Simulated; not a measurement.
## Cost against accuracy in the optics of Mg3Te2 (model structure)

Aim: to see which settings the spectrum of Mg3Te2 (model structure) depends on, and what each costs. The cell was made here by substitution or stacking, whether or not such a phase is known. It was built so: All Ni replaced by Mg and Se replaced by Te in the R32 structure of Ni3Se2.

Program: an electronic-structure code. Level of theory: DFT, PBE, plane-wave PAW, default files, scalar-relativistic, independent-particle optical response without local fields. Results are calculated unless marked as measured.

## Step 1: The structure

The structure is trigonal, space group R32 (No. 155). Conventional cell: a = 6.802 Å, b = 6.802 Å, c = 8.189 Å, α = 90.00°, β = 90.00°, γ = 120.00°. Nearest to Te lie 6 Mg at 2.66 to 2.69 Å. Nearest to Mg lie 4 Te at 2.66 to 2.69 Å and 4 Mg at 2.90 to 2.95 Å. All Ni replaced by Mg and Se replaced by Te in the R32 structure of Ni3Se2. Farther neighbours and most contacts between anions are not listed.

## Step 2: Relaxation

Spectra hang on bond lengths, so the cell is first brought to its minimum.

This step: DFT, PBE, plane-wave PAW, default files, scalar-relativistic, relaxation.

input.yaml reads:

```yaml
crystal:
  lattice:
    - [3.40084506, 1.96347881, 2.72965726]
    - [-3.40084506, 1.96347881, 2.72965726]
    - [0.0, -3.92695762, 2.72965726]
  atoms:
    - { symbol: Te, position: [0.75, 0.75, 0.75] }
    - { symbol: Te, position: [0.25, 0.25, 0.25] }
    - { symbol: Mg, position: [0.25, 0.75, 0.5] }
    - { symbol: Mg, position: [0.75, 0.5, 0.25] }
    - { symbol: Mg, position: [0.5, 0.25, 0.75] }
kpoints:
  mp_grid: { grid: [5, 5, 5] }
scf:
  occupations: { method: fermi_dirac, width: 0.05 }
hamiltonian:
  xc: pbe
  pseudopotentials: { kind: paw }
output:
  forces: true
  stress: true
relax:
  f_tol: 0.02
  max_steps: 50
  cell: {}
```

Started as:

```
$ dft run input.yaml --threads 2 --pin off --max-ram 5120MiB --backend cpu --events-out ev --progress --plain --runs-dir out
```

Numbers of over 12 decimals in the logs are rounded to 6 here.

The log of the run:

```text
Engine: dft, aarch64-unknown-linux-gnu
Pseudopotentials: kind: paw
Pseudopotential: Te, paw, valence charge 16, recommended cutoff 420 eV (normal), Te.paw
Pseudopotential: Mg, paw, valence charge 10, recommended cutoff 420 eV (normal), Mg.paw
Functional definition: PBE
  parameter kappa = 0.804
  parameter beta = 0.066725
  exchange = pbe_x(kappa = kappa, mu = beta*pi^2/3)
[...]
cell:  # Å, volume = 158.8035 Å³
    - [3.679260, 2.124222, 3.386480]
    - [-3.679260, 2.124222, 3.386480]
    - [0, -4.248443, 3.386480]
  atoms:
    - { symbol: Te, position: [0.729130, 0.729130, 0.729130] }
    - { symbol: Te, position: [0.270870, 0.270870, 0.270870] }
    - { symbol: Mg, position: [0.235144, 0.764856, 0.500000] }
    - { symbol: Mg, position: [0.764856, 0.500000, 0.235144] }
    - { symbol: Mg, position: [0.500000, 0.235144, 0.764856] }
[key lines of the parts left out:]
SCF converged after 7 iterations
Free energy (F): -19732.772387 eV
Fermi energy:    6.665892 eV
P = ⅓ Tr σ = -0.0125 GPa (-0.125 kbar)
```

It took 41 s on 2 threads of Arm Neoverse V2, shared host; peak memory 0.4 GiB.

Relaxation path:

```
step  energy less that of the first step (eV)  largest force component (eV/Å)  pressure (GPa)  volume (Å³)
   1                                   0.0000                          1.7395           20.43       109.36
   2                                  -1.5256                          0.2731            8.49       125.42
   3                                  -2.0366                          0.0781            3.09       140.64
   4                                  -2.1587                          0.0354            0.52       152.04
   5                                  -2.1647                          0.0199           -0.01       154.76
   6                                  -2.1654                          0.0373            0.06       154.68
   7                                  -2.1659                          0.0096           -0.02       154.65
  8*                                  -2.1985                          0.0108            0.41       154.65
   9                                  -2.2094                          0.0017            0.17       156.80
  10                                  -2.2165                          0.0209            0.00       158.94
  11                                  -2.2167                          0.0008           -0.01       158.80
 12*                                  -2.2171                          0.0008           -0.01       158.80
```

Relaxation steps marked * repeat the geometry before them on a plane-wave basis chosen anew for their cell, so energy and pressure can jump there.

Forces are held to the 6 operations that the run works with; a distortion that breaks them can't arise in this run.

```
     cell as run  before  after   change
           a (Å)   4.782  5.433  +13.6 %
           b (Å)   4.782  5.433  +13.6 %
           c (Å)   4.782  5.433  +13.6 %
           α (°)   90.65  85.25   -6.0 %
           β (°)   90.65  85.25   -6.0 %
           γ (°)   90.65  85.25   -6.0 %
volume (Å³/atom)   21.87  31.76  +45.2 %
```

The atoms that moved most (Å, as changes of fractional coordinates times the final cell):

```
atom      dx      dy      dz  length
 Te1   0.000   0.000  -0.212   0.212
 Te2   0.000   0.000   0.212   0.212
 Mg5   0.055  -0.095   0.000   0.109
 Mg4   0.055   0.095   0.000   0.109
 Mg3  -0.109   0.000   0.000   0.109
```

The relaxation ends with a largest force component of 8.5e-4 eV/Å and a pressure of -0.01 GPa.

## Step 3: Spectrum

The spectrum is a sum over vertical transitions between filled and empty bands at the fixed density, so many empty bands are needed.

This step: DFT, PBE, plane-wave PAW, default files, scalar-relativistic, independent-particle optical response without local fields.

input.yaml reads:

```yaml
crystal:
  lattice:
    - [3.6792598077, 2.1242216404, 3.3864796229]
    - [-3.6792598077, 2.1242216404, 3.3864796229]
    - [0.0, -4.2484432808, 3.3864796229]
  atoms:
    - { symbol: Te, position: [0.7291301938, 0.7291301938, 0.7291301938] }
    - { symbol: Te, position: [0.2708698062, 0.2708698062, 0.2708698062] }
    - { symbol: Mg, position: [0.2351435831, 0.7648564169, 0.5] }
    - { symbol: Mg, position: [0.7648564169, 0.5, 0.2351435831] }
    - { symbol: Mg, position: [0.5, 0.2351435831, 0.7648564169] }
kpoints:
  mp_grid: { grid: [6, 6, 6] }
scf:
  occupations: { method: fermi_dirac, width: 0.1 }
hamiltonian:
  xc: pbe
  pseudopotentials: { kind: paw }
output:
  optics:
    e_range: [0, 25]
    de: 0.05
    sigma: 0.1
    drude_damping: 0.1
    nscf_kmesh: { grid: [6, 6, 6] }
    bands: auto
```

The log of the run:

```text
[...]
Crystal: 5 atoms, lattice volume = 158.803 Å³
Basis set: ecut = 420 eV, 3065 PW (Γ)
Bands: 38, of which v1, the nominal top of the filled ones, is band 31 counted from 1 (30 counted from 0)
[...]
k-points: 32 of 216 (time reversal used)
[...]
SCF 1 converged in 10 iterations: F = -19732.832779 eV  dr2 = 1.92e-12
[...]
SCF converged after 10 iterations
Free energy (F): -19732.832779 eV
[...]
Fermi energy:    6.595757 eV
[...]
(head of the table of spectra)
# intraband_term = drude
# n_periodic_directions = 3
# eps1_interband_at_0(xx yy zz xy xz yz) = 76.347448 76.347448 110.298400 -0.000000 0.000000 0.000000
# eps1_interband_at_0_completed(xx yy zz) = 76.361905 76.361905 110.312771
# k_sum = mesh_cells
# eps2_relative_error = 0.0063
# drude_weight_relative_error = 0.0027
# eps1_interband_at_0_relative_error = 0.0133
# f_sum_interband_n_eff(xx yy zz) = 42.296927 42.296927 42.005669
# f_sum_interband_n_eff_momentum_only(xx yy zz) = 18.267531 18.267531 17.959155
# fermi_ev = 6.595346
# fermi_mp_grid = 6 6 6
# fermi_mp_shift = 0 0 0
# occupation_method = fermi_dirac
# smearing_width_ev = 1e-1
# drude_damping_ev = 1e-1
# drude_plasma_energy_squared_ev2(xx yy zz xy xz yz) = 16.741960 16.741960 20.028477 0.000000 0.000000 0.000000
# drude_plasma_energy_ev(xx yy zz) = 4.091694 4.091694 4.475319
# f_sum_intraband_n_eff(xx yy zz) = 1.928198 1.928198 2.306712
# f_sum_n_eff(xx yy zz) = 44.225125 44.225125 44.312381 of n_electrons = 62.000000
```

Elapsed: 5.7 min, on 2 threads; peak memory 1.5 GiB; 11 min of CPU time.

This step gave:

| Item | Value |
| --- | --- |
| main peak of the optical conductivity above 1 eV, first axis | 5.003 eV |
| centre of weight of the strongest loss peak in the window | 13.04 eV |
| Drude plasma energy, first axis | 4.092 eV |
| bands summed | 156 |
| spectra valid up to | 39.57 eV |
| program's estimate of the k-sum error in Im epsilon | 0.63 % |
| electrons in the f-sum | 44.23 |

The Im ε has structure finer than the step of the table below, so its rows give means over 1 eV, whole bins alone (the curve runs from 0.3 to 25 eV). Peaks (eV: height): E ∥ x or y 1.2: 14.8, 3.6: 9.98, 4.3: 10.1; E ∥ z 1.2: 17.0, 3.6: 11.0.

Im ε against photon energy; means over each step:

```
photon energy (eV)  E ∥ x or y   E ∥ z
                 1        15.7    16.7
                 2        5.64    6.06
                 3        5.03    4.58
                 4        8.57    9.33
                 5        8.19    8.13
                 6        4.15    4.40
                 7        2.99    2.40
                 8        1.81    1.18
                 9       0.949   0.793
                10       0.583   0.611
                11       0.458   0.510
                12       0.355   0.360
                13       0.316   0.356
                14       0.271   0.296
                15       0.224   0.227
                16       0.182   0.168
                17       0.151   0.135
                18       0.119   0.103
                19      0.0970  0.0891
                20      0.0816  0.0847
                21      0.0636  0.0689
                22      0.0504  0.0529
                23      0.0397  0.0425
                24      0.0388  0.0335
```

## Step 4: Electronic temperature

The geometry of step 3 again, with the smearing width changed.

input.yaml: that of step 3 with these lines changed.

```diff
@@ -14,3 +14,3 @@
 scf:
-  occupations: { method: fermi_dirac, width: 0.1 }
+  occupations: { method: fermi_dirac, width: 0.3 }
 hamiltonian:
```

Wider smearing eases the sum over k-points of a metal but moves the result away from its zero-temperature value.

The log of the run:

```text
[...]
Crystal: 5 atoms, lattice volume = 158.803 Å³
Basis set: ecut = 420 eV, 3065 PW (Γ)
Bands: 42, of which v1, the nominal top of the filled ones, is band 31 counted from 1 (30 counted from 0)
[...]
k-points: 32 of 216 (time reversal used)
[...]
SCF 1 converged in 9 iterations: F = -19733.212535 eV  dr2 = 3.14e-12
[...]
SCF converged after 9 iterations
Free energy (F): -19733.212535 eV
[...]
Fermi energy:    6.550206 eV
[...]
(head of the table of spectra)
# intraband_term = drude
# n_periodic_directions = 3
[...]
# eps1_interband_at_0_completed(xx yy zz) = 72.728007 72.728007 100.869566
# k_sum = mesh_cells
# eps2_relative_error = 0.0051
# drude_weight_relative_error = 0.0039
# eps1_interband_at_0_relative_error = 0.0059
# f_sum_interband_n_eff(xx yy zz) = 45.001273 45.001273 44.658786
# f_sum_interband_n_eff_momentum_only(xx yy zz) = 18.838747 18.838747 18.516286
# fermi_ev = 6.552928
# fermi_mp_grid = 6 6 6
# fermi_mp_shift = 0 0 0
# occupation_method = fermi_dirac
# smearing_width_ev = 3e-1
# drude_damping_ev = 1e-1
[...]
# drude_plasma_energy_ev(xx yy zz) = 3.669550 3.669550 4.078940
# f_sum_intraband_n_eff(xx yy zz) = 1.550854 1.550854 1.916197
# f_sum_n_eff(xx yy zz) = 46.552128 46.552128 46.574983 of n_electrons = 62.000000
```

Run time: 10 min. Hardware: 2 threads; peak memory 1.5 GiB.

This step gave:

| Item | Value |
| --- | --- |
| main peak of the optical conductivity above 1 eV, first axis | 4.995 eV |
| Drude plasma energy, first axis | 3.670 eV |
| bands summed | 174 |
| spectra valid up to | 42.96 eV |
| program's estimate of the k-sum error in Im epsilon | 0.51 % |
| electrons in the f-sum | 46.55 |

The Fermi-Dirac width of 0.3 eV acts as an electron temperature of 3500 K in the carriers' term.

The Im ε, E ∥ x or y has structure finer than the step of the table below, so its rows give means over 0.5 eV, whole bins alone (the curve runs from 0.3 to 25 eV). Peaks (eV: height): base run 1.20: 14.8, 3.60: 9.98, 4.35: 10.1; electronic temperature 3.60: 9.78, 4.35: 10.00.

The runs together, line E ∥ x or y. Table of Im ε, E ∥ x or y by photon energy; means over each step:

```
photon energy (eV)  base run  electronic temperature
               1.0      13.7                    16.6
               1.5      10.5                    10.9
               2.0      5.07                    5.24
               2.5      3.30                    4.11
               3.0      4.52                    5.69
               3.5      8.88                    8.89
               4.0      7.44                    7.45
               4.5      9.44                    9.38
               5.0      8.48                    8.48
               5.5      6.05                    5.98
               6.0      3.74                    3.67
               6.5      3.63                    3.63
               7.0      2.94                    2.94
               7.5      2.33                    2.32
               8.0      1.86                    1.85
               8.5      1.26                    1.26
               9.0     0.939                   0.939
               9.5     0.694                   0.692
              10.0     0.582                   0.581
              10.5     0.525                   0.525
              11.0     0.457                   0.458
              11.5     0.391                   0.395
              12.0     0.349                   0.354
              12.5     0.347                   0.342
              13.0     0.310                   0.308
              13.5     0.297                   0.296
              14.0     0.270                   0.269
              14.5     0.247                   0.247
              15.0     0.226                   0.225
              15.5     0.198                   0.198
              16.0     0.186                   0.185
              16.5     0.161                   0.160
              17.0     0.153                   0.153
              17.5     0.137                   0.136
              18.0     0.118                   0.118
              18.5     0.105                   0.104
              19.0    0.0959                  0.0957
              19.5    0.0915                  0.0914
              20.0    0.0815                  0.0814
              20.5    0.0709                  0.0708
              21.0    0.0636                  0.0634
              21.5    0.0567                  0.0567
              22.0    0.0510                  0.0510
              22.5    0.0434                  0.0433
              23.0    0.0390                  0.0391
              23.5    0.0391                  0.0392
              24.0    0.0388                  0.0387
              24.5    0.0374                  0.0373
```

The conductivity's main peak above 1 eV stays at 5.00 eV, the Drude plasma energy along the first axis goes from 4.09 to 3.67 eV and the centre of weight of the strongest loss peak stays at 13.0 eV, at 1.7 times the base run's time.

## Step 5: One more variant

In this try the input is made faulty on purpose, to show what that does.

input.yaml: that of step 4 with these lines changed.

```diff
@@ -14,3 +14,4 @@
 scf:
-  occupations: { method: fermi_dirac, width: 0.3 }
+  occupations: { method: fermi_dirac, width: 0.1 }
+  max_iter: 60
 hamiltonian:
@@ -22,5 +23,6 @@
     de: 0.05
-    sigma: 0.1
+    sigma: 0.03
     drude_damping: 0.1
-    nscf_kmesh: { grid: [6, 6, 6] }
+    nscf_kmesh: { grid: [2, 2, 2] }
     bands: auto
+    kdotp_interpolation: "off"
```

The log of the run:

```text
[...]
Crystal: 5 atoms, lattice volume = 158.803 Å³
Basis set: ecut = 420 eV, 3065 PW (Γ)
Bands: 38, of which v1, the nominal top of the filled ones, is band 31 counted from 1 (30 counted from 0)
Symmetry: 6 space group operations
[...]
k-points: 32 of 216 (time reversal used)
[...]
SCF iter   1: F=—  HF=-19732.833008 eV  |F-HF|=—  |Δ(HF+E_count)|=         —  Δρ=1.79e-3  dr2=7.87e-3  ethr=1.77e-3  ⟨swp⟩=8.8  Hψ=6112  notcnv=0  defer=1
[...]
SCF iter  10: F=-19732.832779 eV  HF=-19732.832779 eV  |F-HF|=3.64e-12  |Δ(HF+E_count)|=  2.18e-11  Δρ=3.11e-8  dr2=1.92e-12  ethr=1.00e-12  ⟨swp⟩=3.3  Hψ=3106  notcnv=0
SCF 1 converged in 10 iterations: F = -19732.832779 eV  dr2 = 1.92e-12
[...]
NSCF: frozen V_eff on 4 k-points
WARN: output.optics: on 7 of the rows wanted, those up to 30.669 eV, the interband eps1 + i eps2 is not bounded in the bands left out, and is left empty along some axis. In full: what the bands over the 156 summed would add to the interband eps1 and eps2 is held between a lower and an upper bound (8 Lanczos steps). eps1_interband and eps2_interband are given on every row as the summed bands alone make them. Along an axis, on a row where the two bounds hold the interband eps1 + i eps2 to 0.5 % of its modulus, its cells (eps1_interband_completed, eps2_interband_completed) are given (a cell that is left empty reads nan in the table and null in the record). [rest of the remark cut]
SCF converged after 10 iterations
Free energy (F): -19732.832779 eV
[...]
Internal energy: -19732.717495 eV  (E = F + TS)
E sigma→0 (E₀):  -19732.775137 eV
Entropy (-TS):   -0.115285 eV (-23.057 meV/atom)
Fermi energy:    6.595757 eV
[...]
--- Band table (eV; the first three rows and the last of 32) ---
  k-point 0: bands = [... 27 lower, 3.5271, 3.7535, 3.7535, 5.0134, 5.5891, 5.5891, 8.9766, 8.9766, ... 3 higher]
  k-point 1: bands = [... 27 lower, 3.0917, 3.5315, 3.6426, 5.6330, 5.7536, 6.1347, 8.5260, 9.0447, ... 3 higher]
  k-point 2: bands = [... 27 lower, 2.6433, 3.2848, 3.3418, 5.8668, 6.7904, 7.2807, 7.7570, 8.8511, ... 3 higher]
  k-point 31: bands = [... 27 lower, 2.5001, 2.5001, 2.6882, 8.3479, 8.8954, 9.1695, 9.1695, 9.2978, ... 3 higher]
```

Elapsed: 19 s, on 2 threads; peak memory 0.47 GiB; 36 s of CPU time.

Reading the cycles: dr2 is the Hartree energy of the density residual (eV), the measure of convergence; HF is the Harris–Foulkes estimate of the energy, which meets the free energy F at convergence.

The run finished. A setting was moved off its sound value on purpose, so it serves as a test and not as the result.

The fault put into the input: a coarse mesh summed at its points with narrow lines (output.optics.kdotp_interpolation = "off", output.optics.nscf_kmesh.grid = [2, 2, 2] and output.optics.sigma = 0.03).

The base run's input doesn't have this fault.

## Step 6: Results

```yaml
main_peak_of_the_optical_conductivity_above_1_ev_first_axis: 5.00 eV
drude_plasma_energy_first_axis: 4.09 eV
centre_of_weight_of_the_strongest_loss_peak_in_the_window_first_axis: 13.0 eV
```

**Reading.** The Drude plasma energy along the first axis moves in “electronic temperature” (-10 %). Along x the bare Drude plasma energy is 4.1 eV; Re ε first rises through zero at 2.26 eV, far lower, because interband transitions screen the carriers. Im ε is 3.9 there, so the loss peak at that energy is weak. In the base run ε includes the program's bounded estimate of what the bands above those summed add. The carriers' damping of 0.1 eV is typed, not computed; at 0.8 eV the carriers give 23 % of Im ε along the first axis; the rest comes from the sum over bands, which at low energy also holds close bands and the noise of the mesh. Spin-orbit coupling is left out although heavy atoms are present. The cell grew by 45 % in the relaxation, which can come from the guessed start or, where layers or molecules are weakly bound, from the missing dispersion term; a larger cell lowers ε. The Fermi-Dirac width of 0.1 eV acts as an electron temperature of 1200 K in the carriers' term.

[Logs are printed without paths, hosts, clocks, repeated set-up lines and the standing remarks that a program may print on its own settings, such as how far it seeks lower states.]

[Hosts, paths, dates, database ids (printed as entryN), source tags and the programs' standing remarks are cut or masked in the printed files.]
